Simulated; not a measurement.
**Magnetic state of LaCo5 from several starts**

Does LaCo5 prefer parallel or opposed moments?

Method: LDA; plane-wave spin-polarised DFT, collinear, default PAW files, self-consistent single point.

In doubt: warnings of the run leave room for a lower electronic state (step 3), so energies may not be the lowest and differences between runs may mislead.

## 1. The starting structure

The structure is hexagonal, space group P6/mmm (No. 191). The conventional cell has a = 5.109 Å, b = 5.109 Å, c = 3.970 Å, α = 90.00°, β = 90.00°, γ = 120.00°. Nearest to La lie 18 Co at 2.95 to 3.24 Å. Co has 9 Co at 2.47 to 2.95 Å and 3 La at 2.95 Å nearest. Co has 8 Co at 2.47 to 2.55 Å and 4 La at 3.24 Å nearest. Farther neighbours are not listed.

## 2. Start 1: ferro +++++

The density is converged from the given moments; the state reached depends on that start.

All moments start parallel, the simplest order.

File input.yaml:

```yaml
crystal:
  lattice:
    - [5.109, 0.0, 0.0]
    - [-2.5545, 4.4245237879, 0.0]
    - [0.0, 0.0, 3.97]
  atoms:
    - { symbol: La, position: [0.0, 0.0, 0.0] }
    - { symbol: Co, position: [0.3333333333, 0.6666666667, 0.0], spin: 2.0 }
    - { symbol: Co, position: [0.6666666667, 0.3333333333, 0.0], spin: 2.0 }
    - { symbol: Co, position: [0.5, 0.0, 0.5], spin: 2.0 }
    - { symbol: Co, position: [0.5, 0.5, 0.5], spin: 2.0 }
    - { symbol: Co, position: [0.0, 0.5, 0.5], spin: 2.0 }
magnetization:
  spin_polarized: true
kpoints:
  mp_grid: { grid: [10, 10, 12] }
hamiltonian:
  xc: lda
scf:
  occupations: { method: fermi_dirac, width: 0.1 }
  lower_state_search: "off"
checkpoint:
  write: ground.run
  compress: false
  write_wavefunctions: false
  write_every: 100000
```

Launch:

```
dft run input.yaml --threads 4 --pin off --max-ram 8192MiB --backend cpu --events-out ev --progress --plain --runs-dir out
```

Numbers of over 12 decimals in the logs are rounded to 6 here.

Log:

```text
Engine: dft, aarch64-unknown-linux-gnu
Pseudopotentials: kind: paw
Pseudopotential: La, paw, valence charge 11, recommended cutoff 420 eV (normal), La.paw
Pseudopotential: Co, paw, valence charge 17, recommended cutoff 420 eV (normal), Co.paw
Functional definition: SPW92
  exchange = slater_x
  correlation = pw_c
Crystal: 6 atoms, lattice volume = 89.741 Å³
Basis set: ecut = 420 eV, 1783 PW (Γ)
Bands: 64, of which v1, the nominal top of the filled ones, is band 48 counted from 1 (47 counted from 0)
Symmetry: 24 space group operations
Space group: P6/mmm (ITA 191), of the structure as read, at distance tolerance 4.5e-5 Å
Magnetic group: BNS 191.233 (UNI 1463), of the structure as read, at distance tolerance 4.5e-5 Å
k-points: 98 of 1200
Non-local potential: La, projectors of the file, l = 0: 3, l = 1: 2, l = 2: 2, l = 3: 3
Non-local potential: Co, projectors of the file, l = 0: 3, l = 1: 2, l = 2: 3, l = 3: 1
PAW form: soft (Blöchl's): semilocal exchange-correlation on the pseudo side does not see the compensation charge
PAW frozen core: La, regenerated for the run's functional, and the local potential with it (the file was generated under x = pbe(κ = 0.804, μ = 0.219515), c = pbe(β = 0.066725))
PAW frozen core: Co, regenerated for the run's functional, and the local potential with it (the file was generated under x = pbe(κ = 0.804, μ = 0.219515), c = pbe(β = 0.066725))
PAW one-centre angular grid: La, 590 points (default); XC on 64 Gauss nodes
PAW one-centre angular grid: Co, 590 points (default); XC on 64 Gauss nodes
Initial density: superposition of atomic densities (chi_scale 0.1, normalization cell, long waves kept (reshape's long-wave potential 0.00 eV rms))
Starting moments: Σ|m| = 10 μB on 5 of 6 sites
Initial wavefunctions: pseudopotential atomic-orbital guess
Functional: x = slater, c = lda
SCF iter   1: F=—  HF=-31390.439018 eV  |F-HF|=—  |Δ(HF+E_count)|=         —  Δρ=7.59e-2 (↑7.59e-2 ↓7.50e-2)  dr2=1.20e1  dr2_m=5.59e-1  M=7.856 μB ∫|m|=8.641 μB  β_m=0.30  ethr=3.10e-3  ⟨swp⟩=4.2  Hψ=38903  notcnv=0
preconditioner: auto → Kerker (q_TF=auto, 2.759 Å⁻¹)  [metal: Δε(μ)=0.001 eV  Ē_g=5.767 eV  σ=0.100 eV  W_gap=0.00  n_scr=26 (ndim 8)  ℏωp=28.8 eV  f_vac=0.000  D(μ)=9.26/eV (n_scr^D=136)]
spin=Collinear: Kerker preconditioning applied to the charge; magnetization (m = ρ↑ − ρ↓) channel mixes plain (no charge-response kernel on spin).
SCF iter   2: F=—  HF=-31389.948526 eV  |F-HF|=—  |Δ(HF+E_count)|=   4.90e-1  Δρ=1.23e-1 (↑3.02e-2 ↓1.23e-1)  dr2=1.58e1  dr2_m=2.24e0  M=7.262 μB ∫|m|=8.069 μB  β_m=0.30  ethr=3.10e-3  ⟨swp⟩=2.0  Hψ=24332  notcnv=0
SCF iter   3: F=—  HF=-31389.946422 eV  |F-HF|=—  |Δ(HF+E_count)|=   2.10e-3  Δρ=1.16e-1 (↑2.65e-2 ↓1.16e-1)  dr2=1.43e1  dr2_m=2.09e0  M=7.051 μB ∫|m|=7.986 μB  β_m=0.30  ethr=3.10e-3  ⟨swp⟩=2.0  Hψ=20142  notcnv=0  defer=90
SCF iter   4: F=—  HF=-31389.515502 eV  |F-HF|=—  |Δ(HF+E_count)|=   4.31e-1  Δρ=1.55e-2 (↑1.34e-2 ↓1.55e-2)  dr2=4.53e-1  dr2_m=8.74e-2  M=7.106 μB ∫|m|=8.086 μB  β_m=0.30  ethr=3.10e-3  ⟨swp⟩=2.0  Hψ=16636  notcnv=0  defer=272
SCF iter   5: F=—  HF=-31389.865905 eV  |F-HF|=—  |Δ(HF+E_count)|=   3.50e-1  Δρ=8.89e-2 (↑1.54e-2 ↓8.89e-2)  dr2=8.13e0  dr2_m=1.21e0  M=7.019 μB ∫|m|=7.997 μB  β_m=0.30  ethr=4.72e-4  ⟨swp⟩=2.2  Hψ=25361  notcnv=0  defer=275
SCF iter   6: F=—  HF=-31389.556900 eV  |F-HF|=—  |Δ(HF+E_count)|=   3.09e-1  Δρ=1.63e-2 (↑6.88e-3 ↓1.63e-2)  dr2=3.66e-1  dr2_m=3.99e-2  M=6.968 μB ∫|m|=8.003 μB  β_m=0.30  ethr=4.72e-4  ⟨swp⟩=2.0  Hψ=20440  notcnv=0  defer=261
SCF iter   7: F=—  HF=-31389.522733 eV  |F-HF|=—  |Δ(HF+E_count)|=   3.42e-2  Δρ=1.25e-2 (↑4.17e-3 ↓1.25e-2)  dr2=8.75e-2  dr2_m=4.48e-2  M=6.941 μB ∫|m|=8.020 μB  β_m=0.30  ethr=3.81e-4  ⟨swp⟩=1.7  Hψ=14006  notcnv=0  defer=261
Mixer restart at iter 7: flushing history
spin-set hold released at iteration 7 (site moments contracting): the magnetisation degrees of freedom join the quasi-Newton model from the next iteration; the mixer history was flushed
SCF iter   8: F=—  HF=-31389.544182 eV  |F-HF|=—  |Δ(HF+E_count)|=   2.14e-2  Δρ=2.17e-2 (↑7.37e-3 ↓2.17e-2)  dr2=6.41e-1  dr2_m=5.07e-2  M=6.954 μB ∫|m|=8.040 μB  β_m=0.15  ethr=9.12e-5  ⟨swp⟩=2.0  Hψ=18293  notcnv=0  defer=261  recentre
SCF iter   9: F=—  HF=-31389.525619 eV  |F-HF|=—  |Δ(HF+E_count)|=   1.86e-2  Δρ=1.09e-2 (↑3.62e-3 ↓1.09e-2)  dr2=6.91e-2  dr2_m=3.33e-2  M=6.930 μB ∫|m|=8.023 μB  β_m=0.03  ethr=9.12e-5  ⟨swp⟩=2.0  Hψ=17308  notcnv=0  defer=258
[...]
SCF iter  11: F=—  HF=-31389.530680 eV  |F-HF|=—  |Δ(HF+E_count)|=   5.49e-3  Δρ=2.52e-3 (↑2.52e-3 ↓2.21e-3)  dr2=6.03e-4  dr2_m=4.43e-3  M=6.912 μB ∫|m|=8.029 μB  β_m=0.23  ethr=1.23e-6  ⟨swp⟩=2.0  Hψ=22408  notcnv=0  defer=258
SCF iter  12: F=—  HF=-31389.534544 eV  |F-HF|=—  |Δ(HF+E_count)|=   3.86e-3  Δρ=5.68e-4 (↑3.76e-4 ↓5.68e-4)  dr2=2.22e-4  dr2_m=1.51e-4  M=6.874 μB ∫|m|=8.031 μB  β_m=0.33  ethr=6.28e-7  ⟨swp⟩=2.0  Hψ=24401  notcnv=0  defer=258
SCF iter  13: F=—  HF=-31389.534495 eV  |F-HF|=—  |Δ(HF+E_count)|=   4.90e-5  Δρ=3.03e-4 (↑2.40e-4 ↓3.03e-4)  dr2=5.29e-5  dr2_m=3.02e-5  M=6.872 μB ∫|m|=8.029 μB  β_m=0.67  ethr=2.32e-7  ⟨swp⟩=2.3  Hψ=16397  notcnv=0  defer=258
SCF iter  14: F=—  HF=-31389.534558 eV  |F-HF|=—  |Δ(HF+E_count)|=   6.27e-5  Δρ=3.97e-4 (↑1.55e-4 ↓3.97e-4)  dr2=1.76e-4  dr2_m=3.16e-5  M=6.871 μB ∫|m|=8.028 μB  β_m=0.60  ethr=5.51e-8  ⟨swp⟩=2.1  Hψ=21882  notcnv=0  defer=258
SCF iter  15: F=—  HF=-31389.534553 eV  |F-HF|=—  |Δ(HF+E_count)|=   4.94e-6  Δρ=1.99e-4 (↑9.86e-5 ↓1.99e-4)  dr2=5.82e-5  dr2_m=2.99e-6  M=6.869 μB ∫|m|=8.025 μB  β_m=0.49  ethr=5.51e-8  ⟨swp⟩=2.0  Hψ=16999  notcnv=0  defer=258
SCF iter  16: F=—  HF=-31389.534547 eV  |F-HF|=—  |Δ(HF+E_count)|=   5.67e-6  Δρ=9.71e-5 (↑3.28e-5 ↓9.71e-5)  dr2=1.22e-5  dr2_m=1.37e-6  M=6.870 μB ∫|m|=8.025 μB  β_m=0.75  ethr=5.51e-8  ⟨swp⟩=2.1  Hψ=15051  notcnv=0  defer=258
SCF iter  17: F=—  HF=-31389.534547 eV  |F-HF|=—  |Δ(HF+E_count)|=   1.01e-7  Δρ=2.70e-5 (↑4.82e-6 ↓2.70e-5)  dr2=5.66e-7  dr2_m=1.62e-7  M=6.870 μB ∫|m|=8.025 μB  β_m=0.87  ethr=1.27e-8  ⟨swp⟩=1.1  Hψ=12339  notcnv=0  defer=258
SCF iter  18: F=—  HF=-31389.534547 eV  |F-HF|=—  |Δ(HF+E_count)|=   6.91e-8  Δρ=5.82e-5 (↑1.05e-5 ↓5.82e-5)  dr2=3.62e-6  dr2_m=4.78e-7  M=6.871 μB ∫|m|=8.025 μB  β_m=0.87  ethr=5.90e-10  ⟨swp⟩=1.5  Hψ=12960  notcnv=0  defer=258
SCF iter  19: F=—  HF=-31389.534547 eV  |F-HF|=—  |Δ(HF+E_count)|=   1.07e-7  Δρ=1.12e-5 (↑3.04e-6 ↓1.12e-5)  dr2=1.31e-7  dr2_m=1.77e-8  M=6.870 μB ∫|m|=8.025 μB  β_m=0.78  ethr=5.90e-10  ⟨swp⟩=2.0  Hψ=14441  notcnv=0  defer=258
SCF iter  20: F=-31389.534547 eV  HF=-31389.534547 eV  |F-HF|=2.48e-8  |Δ(HF+E_count)|=   4.72e-9  Δρ=4.70e-6 (↑1.50e-6 ↓4.70e-6)  dr2=2.84e-8  dr2_m=2.40e-9  M=6.870 μB ∫|m|=8.025 μB  ethr=1.04e-10  ⟨swp⟩=2.3  Hψ=22647  notcnv=0
SCF 1 converged in 20 iterations: F = -31389.534547 eV  dr2 = 2.84e-8
  greatest PAW one-centre occupation: 1.002 electrons in one spin orbital (limit 2), on the Co atom at site 2 (counted from 0), in its partial waves of l = 1
SCF converged after 20 iterations
Magnetization: 6.8704 μB (51.4352 up, 44.5648 down)
Absolute magnetization: 8.0254 μB (∫|ρ↑−ρ↓|, with the PAW one-centre terms)
Spin contamination: 0.2180 ħ² per cell (⟨S²⟩ above its minimum at these occupations)
Per-site moments (μB) at R_I (Å): [(-0.148980, 1.216744), (1.506962, 1.020084), (1.506962, 1.020084), (1.468821, 1.020084), (1.468821, 1.020084), (1.468821, 1.020084)]
Free energy (F): -31389.534547 eV
Harris-Foulkes:  -31389.534547 eV  (|F-HF|=2.48e-8)
Internal energy: -31389.199616 eV  (E = F + TS)
E sigma→0 (E₀):  -31389.367082 eV
Entropy (-TS):   -0.334931 eV (-55.822 meV/atom)
Fermi energy:    15.206853 eV
--- Per-component energies (eV) ---
  E_band       = -1470.183088
  E_kinetic    = 2461.118054
  E_local      = -18137.288048  (includes V_loc(G=0)·N_el)
  E_nonlocal   = 2400.684554
  E_hartree    = 7745.789606
  E_xc         = -923.097310
  E_vxc        = -1166.095488  (∫ρ·V_xc dr)
  E_paw        = -12510.192214  (= ΣΔE_a)
  E_vpaw       = -2520.171579  (= ΣTr[D̂ρ^β])
  E_aug_tail   = 0.000110  (compensation charges beyond the density's cutoff)
  E_ewald      = -12428.628339
  E_core_change = 2.413969  (= ΣΔE_core)
  E_smearing   = -0.334931  (= −TS)
  E_closure    = 0.000000  (closes the sum)
  Σ components = -31389.534547   (vs F -31389.534547, Δ=0.00e0)
```

It took 23 s on 4 threads of Arm Neoverse V2, shared host; peak memory 0.96 GiB.

In the SCF lines HF is the Harris–Foulkes energy and dr2 the Hartree energy of the density residual, in eV; the loop may stop once dr2 is under the threshold and the program's other checks hold. Hψ counts applications of the Hamiltonian.

Site moment by atom:

```tsv
atom	site moment (μB)
La1	-0.15
Co2	1.51
Co3	1.51
Co4	1.47
Co5	1.47
Co6	1.47
```

The run ends ferromagnetic, with moments up to 1.51 μB.

## 3. Run 2 (ferri ++−−−)

Opposed moments come next; the k mesh has the same density, so that energies compare.

input.yaml, the sections that differ from step 2:

```yaml
crystal:
  lattice:
    - [5.109, 0.0, 0.0]
    - [-2.5545, 4.4245237879, 0.0]
    - [0.0, 0.0, 3.97]
  atoms:
    - { symbol: La, position: [0.0, 0.0, 0.0] }
    - { symbol: Co, position: [0.3333333333, 0.6666666667, 0.0], spin: 2.0 }
    - { symbol: Co, position: [0.6666666667, 0.3333333333, 0.0], spin: 2.0 }
    - { symbol: Co, position: [0.5, 0.0, 0.5], spin: -2.0 }
    - { symbol: Co, position: [0.5, 0.5, 0.5], spin: -2.0 }
    - { symbol: Co, position: [0.0, 0.5, 0.5], spin: -2.0 }
# magnetization, kpoints, hamiltonian, scf, checkpoint: as in step 2
```

Log:

```text
[...]
Crystal: 6 atoms, lattice volume = 89.741 Å³
Basis set: ecut = 420 eV, 1783 PW (Γ)
Bands: 64, of which v1, the nominal top of the filled ones, is band 48 counted from 1 (47 counted from 0)
[... 1 set-up line left out ...]
[...]
k-points: 98 of 1200
[...]
Starting moments: Σ|m| = 10 μB on 5 of 6 sites
[...]
SCF iter   1: F=—  HF=-31389.666973 eV  |F-HF|=—  |Δ(HF+E_count)|=         —  Δρ=9.88e-2 (↑8.64e-2 ↓9.88e-2)  dr2=1.48e1  dr2_m=2.18e0  M=-2.358 μB ∫|m|=7.253 μB  β_m=0.30  ethr=3.10e-3  ⟨swp⟩=4.2  Hψ=39540  notcnv=0
[...]
SCF iter  36: F=-31388.972082 eV  HF=-31388.972082 eV  |F-HF|=6.51e-10  |Δ(HF+E_count)|=  6.22e-10  Δρ=5.79e-7 (↑5.79e-7 ↓5.78e-7)  dr2=7.25e-10  dr2_m=7.10e-11  M=-0.000 μB ∫|m|=0.000 μB  ethr=3.05e-12  ⟨swp⟩=1.0  Hψ=27708  notcnv=0
WARN: the starting moments were not kept: the SCF closed with an absolute magnetisation of 4.4e-5 μB, where they sum to 10 μB in size (5 sites). That is at most 0.1 of that sum. Measured as dr2_m measures the in/out step, that magnetisation stands 1.1e-9 eV from none, at or under the dr2_threshold of 1.0e-7 eV: it is no larger than a step whose dr2_m would equal this threshold. The system may hold no moment; this SCF [...]
The SCF converged. Along the directions that its mixing steps explored, a Ritz value of the dielectric operator 1 − χ₀K read negative at each of the last 4 readings (its real part and the size of its imaginary part sum to between -0.56 and -0.53).
SCF 1 converged in 36 iterations: F = -31388.972082 eV  dr2 = 7.25e-10
[...]
No search for a lower state was made along the close's negative reading: the deck asks for none (scf.lower_state_search: off) (following: asked_to_warn; scf.lower_state_search in the input reference).
SCF converged after 36 iterations
Magnetization: -0.0000 μB (48.0000 up, 48.0000 down)
Absolute magnetization: 0.0000 μB (∫|ρ↑−ρ↓|, with the PAW one-centre terms)
[...]
Per-site moments (μB) at R_I (Å): [(6.897326519490985e-7, 1.216744), (-2.6843352919919206e-6, 1.020084), (-2.6843352918856505e-6, 1.020084), (-1.207188734463773e-5, 1.020084), (-1.2071887344933764e-5, 1.020084), (-1.2071887344863444e-5, 1.020084)]
Free energy (F): -31388.972082 eV
[...]
Internal energy: -31388.463186 eV  (E = F + TS)
E sigma→0 (E₀):  -31388.717634 eV
Entropy (-TS):   -0.508896 eV (-84.816 meV/atom)
Fermi energy:    14.917667 eV
[...]
```

Elapsed: 47 s, on 4 threads; peak memory 0.99 GiB.

The site moment vanishes on all atoms.

The run ends non-magnetic by the rule used here (no moment over 0.15 μB; the largest is 0.000), 93.7 meV an atom above the first run in free energy.

## 4. Start 3: antiferro q=(1/2,1/2,0) +−+−+−−++−

Wavevectors q are in fractions of the reciprocal vectors of the first cell as typed.

The cell is doubled to 12 atoms to hold this order.

input.yaml, the sections that differ from step 3:

```yaml
crystal:
  lattice:
    - [10.218, 0.0, 0.0]
    - [2.5545, 4.4245237879, 0.0]
    - [0.0, 0.0, 3.97]
  atoms:
    - { symbol: La, position: [0.0, 0.0, 0.0] }
    - { symbol: La, position: [0.5, 0.0, 0.0] }
    - { symbol: Co, position: [0.8333333333, 0.6666666667, 0.0], spin: 2.0 }
    - { symbol: Co, position: [0.3333333333, 0.6666666667, 0.0], spin: -2.0 }
    - { symbol: Co, position: [0.1666666667, 0.3333333333, 0.0], spin: 2.0 }
    - { symbol: Co, position: [0.6666666667, 0.3333333333, 0.0], spin: -2.0 }
    - { symbol: Co, position: [0.25, 0.0, 0.5], spin: 2.0 }
    - { symbol: Co, position: [0.75, 0.0, 0.5], spin: -2.0 }
    - { symbol: Co, position: [0.0, 0.5, 0.5], spin: -2.0 }
    - { symbol: Co, position: [0.5, 0.5, 0.5], spin: 2.0 }
    - { symbol: Co, position: [0.75, 0.5, 0.5], spin: 2.0 }
    - { symbol: Co, position: [0.25, 0.5, 0.5], spin: -2.0 }
kpoints:
  mp_grid: { grid: [5, 10, 12] }
# magnetization, hamiltonian, scf, checkpoint: as in step 3
```

Log:

```text
[...]
Crystal: 12 atoms, lattice volume = 179.483 Å³
Basis set: ecut = 420 eV, 3545 PW (Γ)
Bands: 128, of which v1, the nominal top of the filled ones, is band 96 counted from 1 (95 counted from 0)
Symmetry: 4 space group operations
[...]
k-points: 126 of 600 (time reversal used)
[...]
Starting moments: Σ|m| = 20 μB on 10 of 12 sites
[...]
Free energy (F): -62778.249225 eV
[...]
Internal energy: -62777.410299 eV  (E = F + TS)
E sigma→0 (E₀):  -62777.829762 eV
Entropy (-TS):   -0.838926 eV (-69.910 meV/atom)
Fermi energy:    15.032030 eV
[...]
[key lines of the parts left out:]
SCF converged after 43 iterations
Magnetization: 0.0000 μB (96.0000 up, 96.0000 down)
```

Run time: 4.7 min. Hardware: 4 threads; peak memory 3.1 GiB; 19 min of CPU time.

Site moment by atom:

```tsv
atom	site moment (μB)
La1	-0.03
La2	0.03
Co3	1.26
Co4	-1.26
Co5	1.26
Co6	-1.26
Co7	0.32
Co8	-0.32
Co9	1.11
Co10	-1.11
Co11	0.32
Co12	-0.32
```

The run ends antiferromagnetic, with moments up to 1.26 μB; some typed moments turned over, 68.3 meV an atom above the first run in free energy.

## 5. Order 4, typed as antiferro q=(0,0,1/2) +−+−+−+−+−

A self-consistent run from these starting moments shows which magnetic state they lead to.

The cell is doubled to 12 atoms to hold this order.

This run holds the same structure in another cell (a 10.218 → 5.109 Å, c 3.970 → 7.940 Å, γ 60.0 → 120.0°).

input.yaml, the sections that differ from step 4:

```yaml
crystal:
  lattice:
    - [5.109, 0.0, 0.0]
    - [-2.5545, 4.4245237879, 0.0]
    - [0.0, 0.0, 7.94]
  atoms:
    - { symbol: La, position: [0.0, 0.0, 0.0] }
    - { symbol: La, position: [0.0, 0.0, 0.5] }
    - { symbol: Co, position: [0.3333333333, 0.6666666667, 0.0], spin: 2.0 }
    - { symbol: Co, position: [0.3333333333, 0.6666666667, 0.5], spin: -2.0 }
    - { symbol: Co, position: [0.6666666667, 0.3333333333, 0.0], spin: 2.0 }
    - { symbol: Co, position: [0.6666666667, 0.3333333333, 0.5], spin: -2.0 }
    - { symbol: Co, position: [0.5, 0.0, 0.25], spin: 2.0 }
    - { symbol: Co, position: [0.5, 0.0, 0.75], spin: -2.0 }
    - { symbol: Co, position: [0.5, 0.5, 0.25], spin: 2.0 }
    - { symbol: Co, position: [0.5, 0.5, 0.75], spin: -2.0 }
    - { symbol: Co, position: [0.0, 0.5, 0.25], spin: 2.0 }
    - { symbol: Co, position: [0.0, 0.5, 0.75], spin: -2.0 }
kpoints:
  mp_grid: { grid: [10, 10, 6] }
# magnetization, hamiltonian, scf, checkpoint: as in step 4
```

Log:

```text
[...]
Crystal: 12 atoms, lattice volume = 179.483 Å³
Basis set: ecut = 420 eV, 3537 PW (Γ)
Bands: 128, of which v1, the nominal top of the filled ones, is band 96 counted from 1 (95 counted from 0)
Symmetry: 12 space group operations
[...]
k-points: 56 of 600 (time reversal used)
[...]
Starting moments: Σ|m| = 20 μB on 10 of 12 sites
[...]
Free energy (F): -62778.329387 eV
[...]
Internal energy: -62777.487718 eV  (E = F + TS)
E sigma→0 (E₀):  -62777.908552 eV
Entropy (-TS):   -0.841669 eV (-70.139 meV/atom)
Fermi energy:    15.090583 eV
[...]
[key lines of the parts left out:]
SCF converged after 24 iterations
Magnetization: 0.0000 μB (96.0000 up, 96.0000 down)
```

Run time: 66 s. Hardware: 4 threads; peak memory 1.7 GiB.

The run ends antiferromagnetic, with moments up to 1.19 μB, 61.6 meV an atom above the first run in free energy.

## 6. The states side by side

Lowest of the starts tried; no proof of the ground state; «order kept» is no where a typed moment turned over or fell under 0.15 μB. Ranking, by row:

```tsv
typed order	final state	order kept	energy over the lowest (meV an atom)	energy (meV a magnetic atom)	largest moment (μB)	net moment (μB a cell)	atoms
ferro +++++	ferromagnetic	yes	0	0	1.507	6.87	6
antiferro q=(0,0,1/2) +-+-+-+-+-	antiferromagnetic	yes	61.64	73.97	1.193	0	12
antiferro q=(1/2,1/2,0) +-+-+--++-	antiferromagnetic	no	68.32	81.99	1.259	0	12
ferri ++---	non-magnetic	no	93.74	112.5	0	0	6
```

## 7. Summary of results

```json
{"lowest state found": "ferromagnetic (typed ferro +++++)", "largest site moment in that state": "1.51 μB", "net moment a cell in that state": "6.87 μB", "next state": "antiferromagnetic, 74.0 meV a magnetic atom higher"}
```

**Reading.** Of the runs that finished, the ferromagnetic state from the start «ferro +++++» lies lowest, with moments up to 1.51 μB, 74 meV a magnetic atom below the next, an antiferromagnetic state. 2 of 4 starts lost or turned typed moments, so their energies belong to the state reached, not the one typed.

What this leaves open: Only free energies at a smearing of 0.1 eV are compared; with states at the Fermi level the differences shift at zero width. Only the starts of this study were tried; further patterns, canted and longer-period orders are not in the ranking. The cell is a database entry; whether it is the phase that this substance takes at low temperature was not checked, so the results belong to this structure alone. The program's own search for lower states was off in the run that this rests on.

[Logs and program files are shortened in this print: banners, set-up blocks, solver, clock and traceback lines can be left out without a mark of their own.]

[Logs are printed without paths, hosts, clocks, repeated set-up lines and the standing remarks that a program may print on its own settings, such as how far it seeks lower states.]

[Hosts, paths, dates, database ids (printed as entryN), source tags and the programs' standing remarks are cut or masked in the printed files.]

[Where a cell is said to come from a database of computed structures, the database is the Materials Project.]
